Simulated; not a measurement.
# Li6MgBr8 (Fm-3m): Li_i (6-fold void), q = −1, part 2 of 2

One charge state (−1) of a self-interstitial in Li6MgBr8 (Fm-3m), run in a cell of 60 host atoms with 1 Li put in.

Plane-wave PAW DFT, PBEsol; relaxation and single points of a defect supercell at fixed charge in a uniform background.

So far: The starting structure; Relaxing the atoms, PBEsol.

### 3. Levels and charges at this geometry

Level of this step: plane-wave PAW DFT, PBEsol; single point of a charged defect supercell on the structure relaxed with PBEsol.

The relaxed structure is kept and the sampling changed to a 2×2×2 shifted mesh. This run also reports how far each state near the gap is spread.

The sampling is now a 2×2×2 shifted mesh.

qm1.point/input.yaml

```yaml
crystal:
  checkpoint: "../qm1.relax.run"
  host: checkpoint
total_charge: -1
basis:
  ecutwfc: 420
  xc_grid: 2
hamiltonian:
  xc: pbesol
kpoints:
  mp_grid: { grid: [2, 2, 2], shift: [0.5, 0.5, 0.5] }
scf:
  occupations: { method: fermi_dirac, width: 0.01 }
  max_iter: 100
output:
  forces: true
  eigenvalues: true
  charged_corrections:
    epsilon: 3.52
    static_epsilon: 11.03
    defect_position: [0.5, 0.5, 0.5]
  eigenstates: { localisation: true }
  populations: true
  band_densities: [{ bands: [v1, v1] }, { bands: [c1, c1] }]
  write_density: true
  write_potential: true
  volumetric_format: npy
checkpoint:
  read: "../qm1.relax.run"
  write: "../qm1.point.run"
  compress: false
  write_wavefunctions: false
  write_every: 100000
```

On the command line:

```console
> dft run input.yaml --threads 4 --pin off --max-ram 7536MiB --backend cpu --events-out ev --progress --plain --runs-dir out
```

Numbers of over 12 decimals in the logs are rounded to 6 here.

Log:

```text
[...]
crystal.checkpoint: the structure is that of <dir>, a `relax` run, at its step 19: its result, under pbesol at a charge of -1 e; 61 atoms read, 0 with a starting moment; crystal.structure_sha256 for this input is
[...]
Crystal: 61 atoms, lattice volume = 1276.281 Å³
Basis set: ecut = 420 eV, 24885 PW (Γ), exchange–correlation on 150×150×150 points (8 copies of the dense FFT grid, shifted against one another)
Bands: 231, of which v1, the nominal top of the filled ones, is band 170 counted from 1 (169 counted from 0)
Symmetry: 1 space group operations
[...]
k-points: 4 of 8 (time reversal used)
[...]
iter 1 solved again at ethr=1.43e-6 eV; its pass at ethr=3.10e-3 eV (dr2=4.86e-3 eV) is discarded
[...]
SCF iter   5: F=-100374.961826 eV  HF=-100374.961826 eV  |F-HF|=1.67e-9  |Δ(HF+E_count)|=   3.51e-7  Δρ=1.61e-6  dr2=5.12e-8  ethr=2.94e-11  ⟨swp⟩=29.8  Hψ=9002  notcnv=0
SCF 1 converged in 5 iterations: F = -100374.961826 eV  dr2 = 5.12e-8
[...]
SCF converged after 5 iterations
Free energy (F): -100374.961826 eV
[...]
Internal energy: -100374.961826 eV  (E = F + TS)
E sigma→0 (E₀):  -100374.961826 eV
Fermi energy:    7.027334 eV
[...]
--- Forces (eV/Å), atoms counted from 1 ---
  atom   1  Li     0.00039576    -0.00049690    -0.00026043
  atom   2  Li     0.00393932    -0.00476464     0.00754995
  [... 5 atoms left out ...]
  atom   8  Li    -0.00145682     0.00114380    -0.00062187
  [... 2 atoms left out ...]
  atom  11  Li     0.00122632    -0.00055271    -0.00291937
  atom  12  Li     0.00184035    -0.00153914     0.00113119
  [... 26 atoms left out ...]
  atom  39  Br     0.01213851    -0.01247125     0.00056618
  [... 4 atoms left out ...]
  atom  44  Br     0.00257810    -0.00971904    -0.01040948
  [... 1 atom left out ...]
  atom  46  Br     0.00300687     0.01040066     0.01167760
  [... 5 atoms left out ...]
  atom  52  Br    -0.00255173    -0.00008512    -0.00224551
  [... 3 atoms left out ...]
  atom  56  Br     0.01284617     0.00044958    -0.00894986
  [... 3 atoms left out ...]
  atom  60  Br    -0.00269210     0.00115981     0.00021855
  atom  61  Li     0.00645333     0.00091440     0.00101701
  max |Σ_I F_I| component: 9.29e-5 eV/Å
--- Charged-cell corrections in eV (Makov–Payne, q = -1.000 e, ε = 3.520 of the electrons, 11.030 with the ions) ---
[...]
E_corr1          = +0.535018  (monopole, q²α_M/2εL)
  F Makov-Payne    = n/a  (the rows are of the electrons' constant alone; dft place-levels tells what screens the charge)
[...]
--- Band table (eV) ---
[...]
[... further k-points left out ...]
--- Löwdin populations: 61 sites ---
  site symbol       q [e]
     0     Li      2.4000
     1     Li      2.4240
  [... 5 atoms left out ...]
     7     Li      2.4017
  [... 2 atoms left out ...]
    10     Li      2.3999
    11     Li      2.4015
  [... 26 atoms left out ...]
    38     Br      7.5625
  [... 4 atoms left out ...]
    43     Br      7.5718
  [... 1 atom left out ...]
    45     Br      7.5592
  [... 5 atoms left out ...]
    51     Br      7.5693
  [... 3 atoms left out ...]
    55     Br      7.5626
  [... 3 atoms left out ...]
    59     Br      7.5692
    60     Li      2.4085
  spilling = 0.008150 (of n_electrons = 340.000000)
--- Band densities, each state counted as filled ---
  window                                       electrons  max residual (eV)  cut levels
  bands: [v1, v1]                               2.000000             3.1e-9           0
  bands: [c1, c1]                               2.000000             4.9e-4           0
```

It took 65 s on 4 threads of Intel Xeon 6975P-C (Granite Rapids), shared host; peak memory 4.9 GiB.

In the SCF lines HF is the Harris–Foulkes energy and dr2 the Hartree energy of the density residual, in eV; the loop may stop once dr2 is under the threshold and the program's other checks hold. Hψ counts applications of the Hamiltonian.

Under PBEsol at a 2×2×2 shifted mesh the largest force component on this structure is 0.02 eV/Å.

From eigenstates.tsv, first k-point; energies on the run's zero. The participation number counts the atoms that a state is spread over, of 61; bands count from 0.

```tsv
spin	band	energy (eV)	occupation	participation	largest share on	share
both	164	2.372	2.00	16.8	Br54	0.16
both	165	2.419	2.00	17.1	Br50	0.11
both	166	2.477	2.00	13.7	Br38	0.15
both	167	2.538	2.00	17.3	Br54	0.14
both	168	2.672	2.00	7.8	Br37	0.18
both	169	6.237	2.00	5.9	Mg26	0.37
both	170	7.789	0.00	39.5	Mg27	0.07
both	171	8.154	0.00	46.8	Mg27	0.05
both	172	8.243	0.00	48.7	Mg27	0.05
both	173	8.354	0.00	39.2	Mg26	0.07
both	174	8.400	0.00	25.4	Mg26	0.09
```

Under PBEsol at the first k-point of a 2×2×2 shifted mesh, the highest filled state is spread over 6 of 61 atoms, and the lowest empty one, 1.55 eV above it, is spread over 40 of 61 atoms.

Löwdin populations of the atoms near the centre, and their excess over far atoms of the same element, which can also hold differences between inequivalent host sites (the log counts sites from 0):

```tsv
atom	distance from the centre (Å)	electrons	excess
Li61	0.21	2.409	0.006
Br46	2.22	7.559	-0.007
Br44	2.68	7.572	0.005
Br60	2.74	7.569	0.003
Br52	2.75	7.569	0.003
Br56	2.76	7.563	-0.004
Br39	2.77	7.562	-0.004
Li12	3.84	2.402	-0.001
```

Smooth density of the highest filled band in the ac plane at fractional y = 0.500, through the centre, with atoms of Li and Mg and Br within 0.45 Å of it.

Ten even steps from '_' (0.000 Å⁻³) to '@' (0.094 Å⁻³), each cell a mean:
```
____________________________________________________________
::..__________________________________________________....::
--..__________________________________________________..--==
________________________________________________________..::
::::..__________________________________________________....
**--__________________________________________________..--**
..__________..____________________________________________..
....::::::..________________________________________________
++******==::__________________________________________..::--
##%%@@%%++::________________________________________..::==++
==++%%%%++..__..--..__________________________..____..::==--
**==++**==____++==____......__________....____....____::::--
::::====::__..==::__::::::..__________....____....____..::::
::::--::..____....__..::....____________________________....
____..______________________________________________________
____________________________________________________________
::..______________________________________________________::
__..________________________________________________________
____________________________________________________________
..________________________________________________________..
..________________________________________________________..
____________________________________________________________
____________________________________________________________
____________________________________________________________
```
Columns run along a (10.8 Å), rows up along c (10.8 Å). Atoms in or near the plane, at fractional coordinates: Li at (0.20, 0.71), Li at (0.76, 0.25), Li at (0.25, 0.25), Li at (0.76, 0.76), Mg at (0.01, 0.51), Mg at (0.50, 0.00), Br at (0.26, 0.01), Br at (0.75, 0.50), Br at (0.30, 0.49), Br at (0.74, 0.01), Br at (0.00, 0.25), Br at (0.51, 0.75), Br at (0.99, 0.82), Br at (0.51, 0.25) and more.

Smooth density of the lowest empty band in the ac plane at fractional y = 0.500, through the centre, with atoms of Li and Mg and Br within 0.45 Å of it.

Ten steps, logarithmic in the rise over the least value, from '0' (0.01 × 1e-2 Å⁻³) to '9' (1.93 × 1e-2 Å⁻³), each cell a mean:
```
234556558965889988736753554432
223454346636899998733551233333
543344311246788887631110122466
554334433445554443221001123566
453234454443267887300023223553
431123555431377678402244233445
123434654431266565234444444432
356666423333234555555555555543
567777532234456777765434556554
567877521223467788753344246665
557776335652355677645787536665
755664256665335876636866536765
544543365576445766636877536765
444444455665456677643676346665
334444433343456777654223456654
222344433222235666655444555421
653134322221134554344444554245
465234244211365456311244332466
565344432011367677410034332466
544455431122234565310002343234
124555421024566654211101344321
345565435525789887524542455443
445566558854888888637854666544
445566647974889988638826766543
```
Columns run along a (10.8 Å), rows up along c (10.8 Å). Atoms in or near the plane, at fractional coordinates: Li at (0.20, 0.71), Li at (0.76, 0.25), Li at (0.25, 0.25), Li at (0.76, 0.76), Mg at (0.01, 0.51), Mg at (0.50, 0.00), Br at (0.26, 0.01), Br at (0.75, 0.50), Br at (0.30, 0.49), Br at (0.74, 0.01), Br at (0.00, 0.25), Br at (0.51, 0.75), Br at (0.99, 0.82), Br at (0.51, 0.25) and more.

Valence density in the ac plane at fractional y = 0.500, through the centre, with atoms of Li and Mg and Br within 0.45 Å of it. It is the smooth field of the valence electrons, not physical close to the nuclei.

Values in e/Å³, 13 rows by 16 columns, each cell a mean:
```
 0  0  0  1  1  1  0  3  5  0  0  1  1  0  0  0
 1  0  0  0  0  0  0  0  0  0  0  0  0  0  0  1
 1  1  0  0  0  0  0  1  1  1  0  1  2  0  1  1
 0  0  1  4  0  0  0  1  1  1  0  1  2  0  0  1
 0  0  0  0  0  0  0  0  0  0  0  0  0  0  0  0
 3  0  0  0  1  1  0  0  1  0  0  1  1  0  0  1
12  1  0  1  1  1  1  1  4  0  1  1  1  1  0  3
 0  0  0  0  1  1  0  0  0  0  0  1  1  0  0  0
 1  0  0  0  0  0  0  0  1  0  0  0  0  0  0  1
 1  1  0  2  3  0  0  1  1  1  0  1  4  0  0  1
 1  0  0  0  0  0  0  1  1  1  0  0  1  0  0  1
 0  0  0  0  1  0  0  0  0  0  0  0  0  0  0  0
 0  0  0  1  1  1  0  5  8  0  1  1  1  0  0  0
```
Columns run along a (10.8 Å), rows up along c (10.8 Å). Atoms in or near the plane, at fractional coordinates: Li at (0.20, 0.71), Li at (0.76, 0.25), Li at (0.25, 0.25), Li at (0.76, 0.76), Mg at (0.01, 0.51), Mg at (0.50, 0.00), Br at (0.26, 0.01), Br at (0.75, 0.50), Br at (0.30, 0.49), Br at (0.74, 0.01), Br at (0.00, 0.25), Br at (0.51, 0.75), Br at (0.99, 0.82), Br at (0.51, 0.25) and more.

### 4. Outcome

```
charge                                                                 : −1
total moment                                                           : none, the run has no spin polarisation
energy gained in the first finished relaxation of this state as set up : 0.89 eV, from the start as set up
largest displacement from the places given at the start                : 0.80 Å
neighbours of Li61                                                     : Br 2.42, Br 2.48, Br 2.71, Br 2.71, Br 2.80, Br 2.80 Å
highest filled state at the first k-point                              : spread over 6 of 61 atoms
lowest empty state at the first k-point                                : 1.55 eV above it, spread over 40 of 61 atoms
```

What this shows: At charge −1 the cell relaxes by 0.89 eV from its start (a figure that depends in part on that start) in its first finished relaxation; after the last one (PBEsol) atoms stand up to 0.80 Å from the places given at the start; at the first k-point the highest filled state is spread over 6 of 61 atoms and the lowest empty one lies 1.55 eV above it. place-levels (PBEsol) holds charge −1 at 0 μB, and puts (0/−1) at 4.66 eV (with band filling) (no change of the lowest state) above the valence top, with a gap of 4.68 eV. The energy fell by 0.892 eV from the randomly displaced start; against the sites as typed, Br54 ends farthest off, by 0.80 Å, once the mean shift is taken out. Against a neutral run at the same places, place-levels reads the difference in charge as narrow (1.26 Å where it is widest against the cell, wide from 1.88 Å); the carrier so read can be that of either run. What this leaves open: PBEsol makes the gap too small and tends to spread out bound carriers.

[Logs are printed without paths, hosts, clocks, repeated set-up lines and the standing remarks that a program may print on its own settings, such as how far it seeks lower states.]

[Hosts, paths, dates, database ids (printed as entryN), source tags and the programs' standing remarks are cut or masked in the printed files.]

[A defect's name tells the site on which it was built; relaxed atoms can leave that site.]

[For some hosts the program warned that the k-mesh of the response run may be too coarse for force constants and the static dielectric constant; such warnings are not shown here.]
